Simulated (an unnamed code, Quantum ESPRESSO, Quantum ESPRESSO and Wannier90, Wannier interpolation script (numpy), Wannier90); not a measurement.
# Spin Hall response of HfOs

Aim: the intrinsic spin Hall conductivity of HfOs and its change with filling.

Program: Quantum ESPRESSO and Wannier90. Level of theory: PBE, plane waves, spinors with spin–orbit coupling; Wannier interpolation. Results are calculated unless marked as measured.

This is a report of a sequence of runs, with most program output left out.

## Step 1: The starting structure

It takes space group Pm-3m (No. 221, cubic). Conventional cell: a = 3.239 Å, b = 3.239 Å, c = 3.239 Å, α = 90.00°, β = 90.00°, γ = 90.00°. Hf has 8 Os at 2.81 Å nearest. Os has 8 Hf at 2.81 Å nearest. Farther neighbours are not listed.

The cell is taken from the Crystallography Open Database. 

## Step 2: SCF on spinors

A spin Hall current needs spin–orbit coupling here, so the states are spinors from the start. The run fixes the density and the energy scale for the windows of the Wannier step.

The input, scf.in:

```
&control
  calculation = 'scf', prefix = 'w', outdir = './tmp', pseudo_dir = './pseudo'
/
&system
  ibrav = 0, nat = 2, ntyp = 2
  ecutwfc = 63
  occupations = 'smearing', smearing = 'fd', degauss = 0.003675
  nbnd = 55
  noncolin = .true., lspinorb = .true.
/
&electrons
  conv_thr = 1e-09, mixing_beta = 0.4, mixing_mode = 'plain', electron_maxstep = 100
/
CELL_PARAMETERS angstrom
 3.23900000 0.00000000 0.00000000
 0.00000000 3.23900000 0.00000000
 0.00000000 0.00000000 3.23900000
ATOMIC_SPECIES
 Hf 1.0 Hf.upf
 Os 1.0 Os.upf
ATOMIC_POSITIONS crystal
 Hf 0.00000000 0.00000000 0.00000000
 Os 0.50000000 0.50000000 0.50000000
K_POINTS automatic
 7 7 7 0 0 0
```

On the command line:

```
> OMP_NUM_THREADS=1 mpirun -n 2 pw.x -nk 2 -in scf.in > scf.out
```

It took 26 s on 2 MPI ranks of Arm Neoverse V2, shared host.

Numbers from this step:

```
Fermi energy : 20.13 eV
```

The run, held to time reversal, converged; its Fermi energy lies at 20.13 eV on this program's zero.

## Step 3: States along a path

A path that lies mostly off the mesh serves as the test of the interpolation.

The input, bands.in:

```
&control
  calculation = 'bands', prefix = 'w', outdir = './tmp', pseudo_dir = './pseudo', verbosity = 'low'
/
&system
  ibrav = 0, nat = 2, ntyp = 2
  ecutwfc = 63
  occupations = 'smearing', smearing = 'fd', degauss = 0.003675
  nbnd = 55
  noncolin = .true., lspinorb = .true.
/
&electrons
  conv_thr = 1e-09, mixing_beta = 0.4, mixing_mode = 'plain', electron_maxstep = 100, diago_full_acc = .true.
/
CELL_PARAMETERS angstrom
 3.23900000 0.00000000 0.00000000
 0.00000000 3.23900000 0.00000000
 0.00000000 0.00000000 3.23900000
ATOMIC_SPECIES
 Hf 1.0 Hf.upf
 Os 1.0 Os.upf
ATOMIC_POSITIONS crystal
 Hf 0.00000000 0.00000000 0.00000000
 Os 0.50000000 0.50000000 0.50000000
K_POINTS crystal_b
6
 0.00000000 0.00000000 0.00000000 10
 0.00000000 0.50000000 0.00000000 10
 0.50000000 0.50000000 0.00000000 10
 0.00000000 0.00000000 0.00000000 10
 0.50000000 0.50000000 0.50000000 10
 0.00000000 0.50000000 0.00000000 10
```

On the command line:

```
> OMP_NUM_THREADS=1 mpirun -n 2 pw.x -nk 2 -in bands.in > bands.out
```

Elapsed: 48 s, on 2 MPI ranks.

## Step 4: States on the Wannier mesh

This interface needs every point of a uniform mesh, without symmetry, and many empty states for the outer window.

The input, nscf.in:

```
&control
  calculation = 'nscf', prefix = 'w', outdir = './tmp', pseudo_dir = './pseudo', verbosity = 'low'
/
&system
  ibrav = 0, nat = 2, ntyp = 2
  ecutwfc = 63
  occupations = 'smearing', smearing = 'fd', degauss = 0.003675
  nbnd = 90
  noncolin = .true., lspinorb = .true.
  nosym = .true., noinv = .true.
/
&electrons
  conv_thr = 1e-09, mixing_beta = 0.4, mixing_mode = 'plain', electron_maxstep = 100, diago_full_acc = .true.
/
CELL_PARAMETERS angstrom
 3.23900000 0.00000000 0.00000000
 0.00000000 3.23900000 0.00000000
 0.00000000 0.00000000 3.23900000
ATOMIC_SPECIES
 Hf 1.0 Hf.upf
 Os 1.0 Os.upf
ATOMIC_POSITIONS crystal
 Hf 0.00000000 0.00000000 0.00000000
 Os 0.50000000 0.50000000 0.50000000
K_POINTS crystal
64
 0.0000000000 0.0000000000 0.0000000000 0.01562500
 0.0000000000 0.0000000000 0.2500000000 0.01562500
 0.0000000000 0.0000000000 0.5000000000 0.01562500
 ... (the rest of the uniform mesh)
```

On the command line:

```
> OMP_NUM_THREADS=1 mpirun -n 2 pw.x -nk 2 -in nscf.in > nscf.out
```

The job ended after 2.3 min (2 MPI ranks; 4.6 min of CPU time).

## Step 5: Overlaps, projections and spin matrices

Overlaps between neighbouring points give spreads and the position operator; the spin matrices serve the spin current.

The input, pw2wan.in:

```
&inputpp
  outdir = './tmp', prefix = 'w', seedname = 'w'
  write_mmn = .true., write_amn = .true., write_spn = .true., spn_formatted = .true.
/
```

On the command line:

```
> OMP_NUM_THREADS=1 mpirun -n 2 pw2wannier90.x -in pw2wan.in > pw2wannier90.out
```

Elapsed: 27 s, on 2 MPI ranks; 53 s of CPU time.

## Step 6: Wannier90

The subspace is chosen for smoothness across the zone with the frozen states kept; with no localisation steps the functions are the projections of the trial orbitals on that subspace.

The input, w.win:

```
num_wann = 36
num_bands = 74
exclude_bands = 1-16
dis_win_max = 60.93
dis_froz_max = 23.13
dis_num_iter = 40
dis_conv_tol = 1e-7
dis_mix_ratio = 0.8
num_iter = 0
conv_tol = 1e-6
conv_window = 4
num_print_cycles = 50
guiding_centres = true
spinors = true
spn_formatted = true
write_u_matrices = true
begin projections
f=0.000000,0.000000,0.000000:s;p;d
f=0.500000,0.500000,0.500000:s;p;d
end projections
begin unit_cell_cart
ang
 3.23900000 0.00000000 0.00000000
 0.00000000 3.23900000 0.00000000
 0.00000000 0.00000000 3.23900000
end unit_cell_cart
begin atoms_frac
Hf 0.00000000 0.00000000 0.00000000
Os 0.50000000 0.50000000 0.50000000
end atoms_frac
mp_grid = 4 4 4
begin kpoints
 0.0000000000 0.0000000000 0.0000000000
 0.0000000000 0.0000000000 0.2500000000
 0.0000000000 0.0000000000 0.5000000000
 ... (the rest of the uniform mesh)
end kpoints
```

On the command line:

```
> OMP_NUM_THREADS=1 mpirun -n 2 wannier90.x w > wannier90.out
```

Wannier90's subspace iteration was stopped at its cap, which is common practice; the check of the interpolation is the first test of the model.

Numbers from this step:

```yaml
gauge_invariant_spread: 33.51 Å²
diagonal_spread: 0.001359 Å²
off_diagonal_spread: 23.38 Å²
total_spread: 56.88 Å²
```

## Step 7: Check of the interpolation

Before any sum the model is held against the path.

The input, w.win:

```
(the same file with)
geninterp = true
```

On the command line:

```
> OMP_NUM_THREADS=1 postw90.x w > geninterp.out
```

Wannier model against the run's bands. The electronic bands at the labelled points (eV, zero at the Fermi level; # counts the bands kept):

```csv
point,#9,#10,#11,#12,#13,#14,#15,#16
Γ,-1.47,-1.47,-0.87,-0.87,2.90,2.90,2.90,2.90
halfway,-1.35,-1.35,-0.70,-0.70,1.30,1.30,2.69,2.69
X,-1.22,-1.22,-0.64,-0.64,-0.22,-0.22,1.41,1.41
halfway,-2.01,-2.01,-0.96,-0.96,0.94,0.94,1.78,1.78
M,0.86,0.86,1.02,1.02,1.05,1.05,1.06,1.06
halfway,-1.98,-1.98,-0.99,-0.99,1.32,1.32,2.17,2.17
Γ,-1.47,-1.47,-0.87,-0.87,2.90,2.90,2.90,2.90
halfway,-2.44,-2.44,-2.43,-2.43,2.60,2.60,2.68,2.68
R,-1.50,-1.50,-1.50,-1.50,1.02,1.02,1.02,1.02
halfway,-2.25,-2.25,-1.15,-1.15,1.16,1.16,2.05,2.05
X,-1.22,-1.22,-0.64,-0.64,-0.22,-0.22,1.41,1.41
```

The same for DFT:

```csv
point,#9,#10,#11,#12,#13,#14,#15,#16
Γ,-1.47,-1.47,-0.87,-0.87,2.90,2.90,2.90,2.90
X,-1.22,-1.22,-0.64,-0.64,-0.22,-0.22,1.41,1.41
M,0.86,0.86,1.02,1.02,1.05,1.05,1.06,1.06
Γ,-1.47,-1.47,-0.87,-0.87,2.90,2.90,2.90,2.90
R,-1.50,-1.50,-1.50,-1.50,1.02,1.02,1.02,1.02
X,-1.22,-1.22,-0.64,-0.64,-0.22,-0.22,1.41,1.41
```

This step gave:

| Property | Result |
| --- | --- |
| miss along the path near the Fermi energy, r.m.s. | 0.0181 eV |
| miss along the path near the Fermi energy, largest | 0.0752 eV |

## Step 8: Sums over the zone

The spin Berry curvature peaks sharply where spin–orbit coupling splits states near the Fermi energy, so the sum is repeated on finer meshes, and a temperature smooths the occupation step.

A script takes Wannier90's subspace and gauge as they are, with no iterations of its own, and reads the exact spin matrices. Pairs of states closer than 0.02 eV are damped in the spin and orbital sums (the key broadening serves the optics alone). Meshes are rounded to multiples of the Wannier mesh, and the results are averaged over the point group, which imposes its zeros and equalities. The key l_leaves_out drops the listed p shells from the orbital operator. 

The input, berry.in:

```
seed = w
model = wannier90
reduce_mesh = true
fermi_energy = 20.12559
temperature = 300
threads = 2
electrons = 12
meshes = 24 24 24  52 52 52  76 76 76
outer_window = 11.23 60.93
frozen_window = 11.23 23.13
l_leaves_out = 2 5  # p shells of the metals
broadening = 0.2
```

On the command line:

```
> python berry.py berry.in
```

It took 44 s on 2 threads; peak memory 0.35 GiB.

The model's Fermi energy had to move by over 0.25 eV to hold the electrons, so its sums are not taken as properties.

Numbers from this step:

| Property | Result |
| --- | --- |
| least singular value of the projections | 0.03272 |
| miss along the path near the Fermi energy, r.m.s. | 0.0181 eV |
| miss along the path near the Fermi energy, largest | 0.0752 eV |

## Step 9: Spin Hall conductivity by postw90

postw90 gives one component by its own formula, as a check of size and sign.

The input, w.win:

```
(the same file with)
berry = true
berry_task = shc
shc_method = qiao
berry_kmesh = 12 12 12
shc_alpha = 1
shc_beta = 2
shc_gamma = 3
kubo_adpt_smr = false
kubo_smr_fixed_en_width = 0.05
fermi_energy_min = 19.1256
fermi_energy_max = 21.1256
fermi_energy_step = 0.1
```

On the command line:

```
> OMP_NUM_THREADS=1 mpirun -n 2 postw90.x w > shc.out
```

T = 0 K, mesh [12, 12, 12]. The spin Hall conductivity, z:xy by shift of the Fermi energy, zero at the Fermi energy typed for the model:

```csv
shift of the Fermi energy (eV),"spin Hall conductivity, z:xy ((hbar/e) S/cm)"
-1.000,103
-0.900,72.1
-0.800,306
-0.700,354
-0.600,156
-0.500,326
-0.400,501
-0.300,327
-0.200,242
-0.100,136
0.000,138
0.100,132
0.200,21.1
0.300,24.1
0.400,142
0.500,134
0.600,134
0.700,133
0.800,-3189
0.900,1383
1.000,848
```

The scan is centred on the Fermi energy typed for the model. At zero temperature and on this coarse mesh it is a rough check.

## Step 10: Outcome

```yaml
hall_conductivities: none obtained
```

In words: No Hall value is taken from this chain: the model's Fermi energy moved too far, as told above.

[Logs and program files are shortened in this print: banners, set-up blocks, solver, clock and traceback lines can be left out without a mark of their own.]

[Logs are printed without paths, hosts, clocks, repeated set-up lines and the standing remarks that a program may print on its own settings, such as how far it seeks lower states.]

[Hosts, paths, dates, database ids (printed as entryN), source tags and the programs' standing remarks are cut or masked in the printed files.]

[Where a cell is said to come from a database of computed structures, the database is the Materials Project.]

[Lattice constants of own cells that a recipe calls measured were typed without a cited source.]

[This study's Quantum ESPRESSO runs used version 7.5.]
